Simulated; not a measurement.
# One crystal, many levels of theory: In2S3 (R-3c)

Aim: the gap of In2S3 (R-3c) at several levels of theory on one structure, with the time that each takes.

Calculated with an electronic-structure code; density functionals, hybrids and G0W0, plane waves, PAW.

## Step 1: Starting point

The structure is trigonal, space group R-3c (No. 167). The conventional cell has a = 6.561 Å, b = 6.561 Å, c = 17.570 Å, α = 90.00°, β = 90.00°, γ = 120.00°. Nearest to In lie 6 S at 2.55 to 2.69 Å. S has 4 In at 2.55 to 2.69 Å nearest. Farther neighbours and most contacts between anions are not listed.

Geometry: measured cell, ions relaxed with PBEsol. The runs that relaxed it are not among those shown. The default PAW set here is soft_2. Its files were made with PBE.

## Step 2: LDA on the 4×4×4 mesh

This step: DFT, LDA, plane waves, PAW.

input.yaml

```yaml
crystal:
  lattice:
    - [3.2805, 1.8939975581, 5.8566666667]
    - [-3.2805, 1.8939975581, 5.8566666667]
    - [0.0, -3.7879951162, 5.8566666667]
  atoms:
    - { symbol: In, position: [0.3554877276, 0.3554877276, 0.3554877276] }
    - { symbol: In, position: [0.1445122724, 0.1445122724, 0.1445122724] }
    - { symbol: In, position: [0.6445122724, 0.6445122724, 0.6445122724] }
    - { symbol: In, position: [0.8554877276, 0.8554877276, 0.8554877276] }
    - { symbol: S, position: [0.5471086967, 0.9528913033, 0.25] }
    - { symbol: S, position: [0.25, 0.5471086967, 0.9528913033] }
    - { symbol: S, position: [0.9528913033, 0.25, 0.5471086967] }
    - { symbol: S, position: [0.4528913033, 0.0471086967, 0.75] }
    - { symbol: S, position: [0.75, 0.4528913033, 0.0471086967] }
    - { symbol: S, position: [0.0471086967, 0.75, 0.4528913033] }
kpoints:
  mp_grid: { grid: [4, 4, 4] }
  band_path:
    path:
      - [0.0, 0.0, 0.0]
      - [0.5, 0.5, 0.5]
      - [0.76361186, 0.23638814, 0.5]
      - [0.5, -0.23638814, 0.23638814]
      - [0.5, 0.0, 0.0]
      - [0.36819407, -0.36819407, 0.0]
      - [0.63180593, 0.0, 0.36819407]
      - [0.5, 0.0, 0.5]
      - [0.184097035, -0.184097035, 0.0]
    npoints: 1
hamiltonian:
  xc: lda
scf:
  occupations: { method: fixed }
  n_extra_bands: 7
output:
  eigenvalues: true
```

On the command line:

```console
dft run input.yaml --threads 3 --pin off --max-ram 92160MiB --backend cuda --events-out ev --progress --plain --runs-dir out --devices 1 --max-vram 13GiB
```

Numbers of over 12 decimals in the logs are rounded to 6 here.

What it wrote:

```text
scf.n_extra_bands = 7 over 44 filled bands (N_el = 88.0): the run solves 51 bands
GPUs: using 1 of 1 available (devices: 1).
Engine: dft, x86_64-unknown-linux-gnu
Pseudopotentials: kind: paw
Pseudopotential: In, paw, valence charge 13, recommended cutoff 420 eV (normal), In.paw
Pseudopotential: S, paw, valence charge 6, recommended cutoff 420 eV (normal), S.paw
Functional definition: SPW92
  exchange = slater_x
  correlation = pw_c
device memory: the entry about to start is reckoned to put 5.5 GiB on a device that reports 57.6 GiB free (of which the cap on the GPU budget leaves the run 13.0 GiB)
GPU FFT provider: cuFFT
GPU libraries: cuBLAS 13.8.2, cuFFT 12.4.0, cuSOLVER 12.3.4
Crystal: 10 atoms, lattice volume = 218.334 Å³
Basis set: ecut = 420 eV, 4243 PW (Γ)
Bands: 51, of which v1, the nominal top of the filled ones, is band 44 counted from 1 (43 counted from 0)
Symmetry: 12 space group operations
Space group: R-3c (ITA 167), of the structure as read, at distance tolerance 6.0e-5 Å
k-points: 13 of 64
Non-local potential: In, projectors of the file, l = 0: 2, l = 1: 2, l = 2: 2, l = 3: 2
Non-local potential: S, projectors of the file, l = 0: 2, l = 1: 2, l = 2: 2
PAW form: soft (Blöchl's): semilocal exchange-correlation on the pseudo side does not see the compensation charge
PAW frozen core: In, regenerated for the run's functional, and the local potential with it (the file was generated under x = pbe(κ = 0.804, μ = 0.219515), c = pbe(β = 0.066725))
PAW frozen core: S, regenerated for the run's functional, and the local potential with it (the file was generated under x = pbe(κ = 0.804, μ = 0.219515), c = pbe(β = 0.066725))
PAW one-centre angular grid: In, 590 points (default); XC on 64 Gauss nodes
PAW one-centre angular grid: S, 110 points (default); XC on 64 Gauss nodes
Initial density: superposition of atomic densities (neutral atoms: chi_scale 0, normalization atom), corrected by the library's trained network
Initial wavefunctions: pseudopotential atomic-orbital guess
GPU buffer pool allocated for 110592 grid points (all kernels)
GPU transforms: local potential and band sums: pruned to the plane-wave sphere, on 48×48×48
Functional: x = slater, c = lda
SCF iter   1: F=—  HF=-27051.612093 eV  |F-HF|=—  |Δ(HF+E_count)|=         —  Δρ=8.65e-3  dr2=1.42e-1  ethr=1.77e-3  ⟨swp⟩=5.1  Hψ=2077  notcnv=0  defer=63
preconditioner: auto → Resta (q_TF=auto, 2.345 Å⁻¹)  ε∞=4.6  [insulator: Δε(μ)=0.315 eV  Ē_g=12.502 eV  n_scr=58 (ndim 8)  ℏωp=23.6 eV  f_vac=0.018  ε∞_Penn≈4.6]
SCF iter   2: F=—  HF=-27051.573182 eV  |F-HF|=—  |Δ(HF+E_count)|=   3.89e-2  Δρ=3.90e-3  dr2=2.74e-2  ethr=1.62e-4  ⟨swp⟩=3.0  Hψ=1364  notcnv=0  defer=65
SCF iter   3: F=—  HF=-27051.564272 eV  |F-HF|=—  |Δ(HF+E_count)|=   8.91e-3  Δρ=6.19e-4  dr2=6.03e-4  ethr=3.11e-5  ⟨swp⟩=3.0  Hψ=1226  notcnv=0  defer=65
SCF iter   4: F=—  HF=-27051.564262 eV  |F-HF|=—  |Δ(HF+E_count)|=   9.18e-6  Δρ=6.78e-5  dr2=1.21e-5  ethr=6.85e-7  ⟨swp⟩=2.8  Hψ=948  notcnv=0  defer=65
SCF iter   5: F=—  HF=-27051.564358 eV  |F-HF|=—  |Δ(HF+E_count)|=   9.53e-5  Δρ=2.74e-5  dr2=2.00e-6  ethr=1.37e-8  ⟨swp⟩=2.0  Hψ=1171  notcnv=0  defer=40
SCF iter   6: F=—  HF=-27051.564358 eV  |F-HF|=—  |Δ(HF+E_count)|=   2.56e-7  Δρ=6.21e-6  dr2=1.55e-7  ethr=2.27e-9  ⟨swp⟩=2.0  Hψ=1156  notcnv=0  defer=40
SCF iter   7: F=-27051.564358 eV  HF=-27051.564358 eV  |F-HF|=1.17e-9  |Δ(HF+E_count)|=   5.05e-8  Δρ=1.19e-6  dr2=5.47e-9  ethr=1.14e-10  ⟨swp⟩=10.5  Hψ=2364  notcnv=0
SCF 1 converged in 7 iterations: F = -27051.564358 eV  dr2 = 5.47e-9
[...]
device memory: the entry about to start is reckoned to put 3.8 GiB on a device that reports 51.0 GiB free (of which the cap on the GPU budget leaves the run 13.0 GiB)
NSCF: frozen V_eff on 9 k-points
SCF converged after 7 iterations
Free energy (F): -27051.564358 eV
Harris-Foulkes:  -27051.564358 eV  (|F-HF|=1.17e-9)
Internal energy: -27051.564358 eV  (E = F + TS)
E sigma→0 (E₀):  -27051.564358 eV
Fermi energy:    6.796052 eV
--- Per-component energies (eV) ---
  E_band       = -172.684607
  E_kinetic    = 1621.689468
  E_local      = -5767.539038  (includes V_loc(G=0)·N_el)
  E_nonlocal   = 1665.136591
  E_hartree    = 2249.865252
  E_xc         = -1428.287495
  E_vxc        = -927.356117  (∫ρ·V_xc dr)
  E_paw        = -19486.470117  (= ΣΔE_a)
  E_vpaw       = -1264.348424  (= ΣTr[D̂ρ^β])
  E_aug_tail   = 0.000112  (compensation charges beyond the density's cutoff)
  E_ewald      = -5908.016460
  E_core_change = 2.057331  (= ΣΔE_core)
  E_smearing   = -0.000000  (= −TS)
  E_closure    = -0.000000  (closes the sum)
  Σ components = -27051.564358   (vs F -27051.564358, Δ=0.00e0)
--- Band table (eV; the first three rows and the last of 13) ---
  k-point 0: bands = [... 40 lower, 6.5820, 6.5820, 6.6279, 6.6279, 7.1983, 9.1907, 9.6107, 11.7313, ... 3 higher]
  k-point 1: bands = [... 40 lower, 6.1975, 6.1986, 6.6563, 6.7961, 8.7666, 9.1042, 9.9407, 10.7356, ... 3 higher]
  k-point 2: bands = [... 40 lower, 5.8659, 5.8659, 6.6745, 6.6745, 9.0258, 9.0258, 9.9253, 9.9253, ... 3 higher]
  k-point 12: bands = [... 40 lower, 6.5639, 6.5639, 6.5639, 6.5639, 8.9333, 8.9333, 10.1917, 10.1917, ... 3 higher]
```

Run time: 7.9 s. Hardware: 1 × NVIDIA H100 80GB HBM3 (shared by 6 runs) with 3 threads of AMD EPYC 7R13 (Zen 3), shared host; peak memory 0.9 GiB.

This step gave:

* gap: 0.3343 eV
* valence top at: k = (0.184, -0.184, 0.000)
* conduction bottom at: Γ
* least direct gap: 0.5703 eV

Over mesh and listed points the gap is 0.334 eV, from k = (0.184, -0.184, 0.000) to k = Γ. The least direct gap found is 0.570 eV, at k = Γ. On the 4×4×4 mesh alone the same run gives 0.402 eV, so that mesh misses an edge of LDA: 0.402 − 0.334 = +0.068 eV.

## Step 3: PBEsol on the 4×4×4 mesh

Levels along a band path and on the mesh show where this functional puts the band edges.

This step: DFT, PBEsol, plane waves, PAW.

input.yaml, as its differences from that of step 2:

```diff
@@ -20,16 +20,10 @@
     path:
-      - [0.0, 0.0, 0.0]
-      - [0.5, 0.5, 0.5]
-      - [0.76361186, 0.23638814, 0.5]
-      - [0.5, -0.23638814, 0.23638814]
-      - [0.5, 0.0, 0.0]
-      - [0.36819407, -0.36819407, 0.0]
-      - [0.63180593, 0.0, 0.36819407]
-      - [0.5, 0.0, 0.5]
-      - [0.184097035, -0.184097035, 0.0]
-    npoints: 1
+      - [[0.0, 0.0, 0.0], [0.5, 0.5, 0.5], [0.76361186, 0.23638814, 0.5]]
+      - [[0.5, -0.23638814, 0.23638814], [0.5, 0.0, 0.0], [0.0, 0.0, 0.0], [0.36819407, -0.36819407, 0.0]]
+      - [[0.63180593, 0.0, 0.36819407], [0.5, 0.0, 0.5], [0.0, 0.0, 0.0]]
+    npoints: 10
 hamiltonian:
-  xc: lda
+  xc: pbesol
 scf:
-  occupations: { method: fixed }
+  occupations: { method: fermi_dirac, width: 0.02 }
   n_extra_bands: 7
@@ -37 +31,5 @@
   eigenvalues: true
+  write_density: true
+  write_potential: true
+  elf: true
+  volumetric_format: npy
```

What it wrote:

```text
[...]
GPUs: using 1 of 1 available (devices: 1).
[...]
GPU FFT provider: cuFFT
GPU libraries: cuBLAS 13.8.2, cuFFT 12.4.0, cuSOLVER 12.3.4
Crystal: 10 atoms, lattice volume = 218.334 Å³
Basis set: ecut = 420 eV, 4243 PW (Γ)
Bands: 51, of which v1, the nominal top of the filled ones, is band 44 counted from 1 (43 counted from 0)
Symmetry: 12 space group operations
[...]
k-points: 13 of 64
[...]
GPU buffer pool allocated for 110592 grid points (all kernels)
[...]
SCF iter   1: F=—  HF=-27416.771005 eV  |F-HF|=—  |Δ(HF+E_count)|=         —  Δρ=5.52e-3  dr2=8.66e-2  ethr=1.77e-3  ⟨swp⟩=8.2  Hψ=2599  notcnv=0
[...]
SCF iter   7: F=-27416.745158 eV  HF=-27416.745158 eV  |F-HF|=6.97e-9  |Δ(HF+E_count)|=   1.16e-7  Δρ=1.30e-6  dr2=5.99e-9  ethr=1.14e-10  ⟨swp⟩=7.9  Hψ=1824  notcnv=0
SCF 1 converged in 7 iterations: F = -27416.745158 eV  dr2 = 5.99e-9
[...]
NSCF: frozen V_eff on 73 k-points
SCF converged after 7 iterations
Free energy (F): -27416.745158 eV
[...]
Internal energy: -27416.745158 eV  (E = F + TS)
E sigma→0 (E₀):  -27416.745158 eV
Entropy (-TS):   -0.000000 eV (-0.000 meV/atom)
Fermi energy:    7.252206 eV
[...]
--- Band table (eV; the first three rows and the last of 13) ---
  k-point 0: bands = [... 40 lower, 6.7340, 6.7340, 6.7829, 6.7829, 7.5091, 9.4150, 9.8498, 11.9439, ... 3 higher]
  k-point 1: bands = [... 40 lower, 6.3491, 6.3550, 6.8106, 6.9479, 9.0315, 9.3317, 10.1870, 10.9872, ... 3 higher]
  k-point 2: bands = [... 40 lower, 6.0271, 6.0271, 6.8279, 6.8279, 9.2685, 9.2685, 10.1824, 10.1824, ... 3 higher]
  k-point 12: bands = [... 40 lower, 6.7175, 6.7175, 6.7175, 6.7175, 9.1865, 9.1865, 10.4578, 10.4578, ... 3 higher]
```

Run time: 12 s. Hardware: 1 × NVIDIA H100 80GB HBM3 (shared by 6 runs) with 3 threads; peak memory 0.95 GiB; 16 s of CPU time.

Numbers from this step:

- filled bands: 44
- gap: 0.4931 eV
- valence top at: k = (0.184, -0.184, 0.000)
- conduction bottom at: Γ
- least direct gap: 0.7262 eV

Over mesh and path the gap is 0.493 eV, from k = (0.184, -0.184, 0.000) to k = Γ. The least direct gap found is 0.726 eV, at k = Γ. PBEsol against LDA: 0.493 − 0.334 = +0.159 eV, with the same mesh, files and cutoff, and both edges at the same k points.

## Step 4: PBEsol+SOC on the 4×4×4 mesh

This run has two-component orbitals with spin-orbit coupling.

This step: DFT, PBEsol with spin-orbit coupling, plane waves, PAW.

input.yaml, the sections that differ from step 3:

```yaml
kpoints:
  mp_grid: { grid: [4, 4, 4] }
  band_path:
    path:
      - [0.0, 0.0, 0.0]
      - [0.5, 0.5, 0.5]
      - [0.76361186, 0.23638814, 0.5]
      - [0.5, -0.23638814, 0.23638814]
      - [0.5, 0.0, 0.0]
      - [0.36819407, -0.36819407, 0.0]
      - [0.63180593, 0.0, 0.36819407]
      - [0.5, 0.0, 0.5]
      - [0.184097035, -0.184097035, 0.0]
    npoints: 1
scf:
  occupations: { method: fermi_dirac, width: 0.02 }
  n_extra_bands: 14
magnetization:
  noncollinear: true
  spin_orbit: true
output:
  eigenvalues: true
# crystal, hamiltonian: as in step 3
```

What it wrote:

```text
[...]
GPUs: using 1 of 1 available (devices: 1).
[...]
non-collinear run that drives no moment, with spin-orbit: no starting moment large enough to seed its density (crystal.atoms[].spin), no starting occupations that ask for one, no magnetisation constraint and no magnetic field, so the semilocal B_xc is pinned to zero
[...]
GPU FFT provider: cuFFT
[...]
k-point 0: bands = [... 84 lower, 6.7754, 6.7754, 6.7940, 6.7940, 7.5117, 7.5117, 9.4109, 9.4109, ... 10 higher]
  k-point 1: bands = [... 84 lower, 6.8095, 6.8095, 6.9478, 6.9478, 9.0320, 9.0320, 9.3294, 9.3294, ... 10 higher]
  k-point 2: bands = [... 84 lower, 6.8272, 6.8272, 6.8272, 6.8272, 9.2676, 9.2676, 9.2676, 9.2676, ... 10 higher]
  k-point 12: bands = [... 84 lower, 6.7447, 6.7447, 6.7447, 6.7447, 9.1877, 9.1877, 9.1877, 9.1877, ... 10 higher]
[key lines of the parts left out:]
SCF converged after 9 iterations
Magnetization: |M| = 0.0000 μB,  M = (+0.0000, +0.0000, +0.0000) μB
Free energy (F): -27424.269079 eV
Fermi energy:    7.253437 eV
```

It took 8.1 s on 1 × NVIDIA H100 80GB HBM3 (shared by 6 runs) with 3 threads; peak memory 1.1 GiB; 7.3 s of CPU time.

This step gave:

| Item | Value |
| --- | --- |
| gap | 0.4957 eV |
| valence top at | k = (0.184, -0.184, 0.000) |
| conduction bottom at | Γ |
| least direct gap | 0.7177 eV |

Over mesh and listed points the gap is 0.496 eV, from k = (0.184, -0.184, 0.000) to k = Γ. The least direct gap found is 0.718 eV, at k = Γ. PBEsol+SOC against PBEsol: 0.496 − 0.493 = +0.003 eV, with the same mesh, set of files (read in its fully relativistic form for the spin-orbit run) and cutoff, and both edges at the same k points. The spin-orbit run sees mesh and listed points alone, so its gap is an upper bound: the coupling can move an edge off these points, and the change over the zone, its sign included where it is small, is not known.

## Step 5: HSE06 on the 4×4×4 mesh

HSE06 mixes in a quarter of exact exchange at short range.

This step: DFT, HSE06, plane waves, PAW.

input.yaml, as its differences from that of step 4:

```diff
@@ -31,10 +31,11 @@
 hamiltonian:
-  xc: pbesol
+  xc: hse06
 scf:
-  occupations: { method: fermi_dirac, width: 0.02 }
-  n_extra_bands: 14
-magnetization:
-  noncollinear: true
-  spin_orbit: true
+  occupations: { method: fixed }
+  n_extra_bands: 7
 output:
   eigenvalues: true
+  write_density: true
+  write_potential: true
+  elf: true
+  volumetric_format: npy
```

What it wrote:

```text
[...]
GPUs: using 1 of 1 available (devices: 1).
[...]
davidson cushion auto → on  (no smearing: the cushion is to keep the highest requested band from converging to the state above it; pin scf.eigensolver.cushion to override)
[...]
GPU FFT provider: cuFFT
GPU libraries: cuBLAS 13.8.2, cuFFT 12.4.0, cuSOLVER 12.3.4
Crystal: 10 atoms, lattice volume = 218.334 Å³
Basis set: ecut = 420 eV, 4243 PW (Γ)
[...]
Fermi energy:    6.422099 eV
[...]
--- Band table (eV; the first three rows and the last of 13) ---
  k-point 0: bands = [... 40 lower, 6.2067, 6.2067, 6.2568, 6.2568, 8.0619, 9.8497, 10.4308, 12.5939, ... 3 higher]
  k-point 1: bands = [... 40 lower, 5.7960, 5.8393, 6.2846, 6.4219, 9.5255, 9.7678, 10.7798, 11.6480, ... 3 higher]
  k-point 2: bands = [... 40 lower, 5.4570, 5.4570, 6.3027, 6.3027, 9.7647, 9.7647, 10.7928, 10.7928, ... 3 higher]
  k-point 12: bands = [... 40 lower, 6.1807, 6.1807, 6.1807, 6.1807, 9.6976, 9.6976, 11.0801, 11.0801, ... 3 higher]
[key lines of the parts left out:]
Free energy (F): -27828.429121 eV
```

Run time: 66 s. Hardware: 1 × NVIDIA H100 80GB HBM3 (shared by 6 runs) with 3 threads; peak memory 1.8 GiB; 1.9 min of CPU time.

Numbers from this step:

```yaml
gap: 1.565 eV
valence_top_at: k = (0.184, -0.184, 0.000)
conduction_bottom_at: Γ
least_direct_gap: 1.805 eV
exact_exchange_fraction: 0.25
```

Over mesh and listed points the gap is 1.565 eV, from k = (0.184, -0.184, 0.000) to k = Γ. The least direct gap found is 1.805 eV, at k = Γ. On the 4×4×4 mesh alone the same run gives 1.640 eV, so that mesh misses an edge of HSE06: 1.640 − 1.565 = +0.075 eV. HSE06 against PBEsol: 1.565 − 0.493 = +1.072 eV, with the same mesh, files and cutoff, and both edges at the same k points.

## Step 6: PBE0 on the 4×4×4 mesh

PBE0 mixes in a quarter of exact exchange at all distances.

This step: DFT, PBE0, plane waves, PAW.

input.yaml, as its differences from that of step 5:

```diff
@@ -31,3 +31,3 @@
 hamiltonian:
-  xc: hse06
+  xc: pbe0
 scf:
@@ -37,5 +37 @@
   eigenvalues: true
-  write_density: true
-  write_potential: true
-  elf: true
-  volumetric_format: npy
```

What it wrote:

```text
[...]
GPUs: using 1 of 1 available (devices: 1).
[...]
GPU FFT provider: cuFFT
GPU libraries: cuBLAS 13.8.2, cuFFT 12.4.0, cuSOLVER 12.3.4
Crystal: 10 atoms, lattice volume = 218.334 Å³
Basis set: ecut = 420 eV, 4243 PW (Γ)
Bands: 51, of which v1, the nominal top of the filled ones, is band 44 counted from 1 (43 counted from 0)
Symmetry: 12 space group operations
[...]
k-points: 13 of 64
[...]
Fermi energy:    6.057626 eV
[...]
--- Band table (eV; the first three rows and the last of 13) ---
  k-point 0: bands = [... 40 lower, 5.8445, 5.8445, 5.8893, 5.8893, 8.3319, 10.2037, 10.7609, 12.9435, ... 3 higher]
  k-point 1: bands = [... 40 lower, 5.4283, 5.4733, 5.9163, 6.0568, 9.8354, 10.1151, 11.1281, 12.0094, ... 3 higher]
  k-point 2: bands = [... 40 lower, 5.0805, 5.0805, 5.9343, 5.9343, 10.0983, 10.0983, 11.1434, 11.1434, ... 3 higher]
  k-point 12: bands = [... 40 lower, 5.8141, 5.8141, 5.8141, 5.8141, 10.0343, 10.0343, 11.4119, 11.4119, ... 3 higher]
[key lines of the parts left out:]
Free energy (F): -27826.788272 eV
```

The job ended after 61 s (1 × NVIDIA H100 80GB HBM3 (shared by 6 runs) with 3 threads; peak memory 1.8 GiB).

This step gave:

- gap: 2.197 eV
- valence top at: k = (0.184, -0.184, 0.000)
- conduction bottom at: Γ
- least direct gap: 2.443 eV
- exact-exchange fraction: 0.25

Over mesh and listed points the gap is 2.197 eV, from k = (0.184, -0.184, 0.000) to k = Γ. The least direct gap found is 2.443 eV, at k = Γ. On the 4×4×4 mesh alone the same run gives 2.274 eV, so that mesh misses an edge of PBE0: 2.274 − 2.197 = +0.077 eV. PBE0 against HSE06: 2.197 − 1.565 = +0.632 eV, with the same mesh, files and cutoff, and both edges at the same k points.

[end of part 1 of 2]

[Paths, hosts, dates, memory and timing lines, banners, echoed tables and standing remarks are left out of the program output.]

[Logs are printed without paths, hosts, clocks, repeated set-up lines and the standing remarks that a program may print on its own settings, such as how far it seeks lower states.]

[Runs of the session that timed out or met a known fault of the program may be left out.]

[Cells called generated may have been cut or substituted from an entry of the Crystallography Open Database or the Materials Project.]

[Hosts, paths, dates, database ids (printed as entryN), source tags and the programs' standing remarks are cut or masked in the printed files.]

[Where an RPA ε∞ is given, it is that of the G0W0 mesh and is not shown converged in it. Names of k-points follow the symmetry that the program found, which can be lower than the space group named. Band edges on a path are those of the sampled points; other points can move an edge, and change direct to indirect where valleys lie close.]

[Hybrid gaps are those of their k-mesh and are not shown converged in it.]
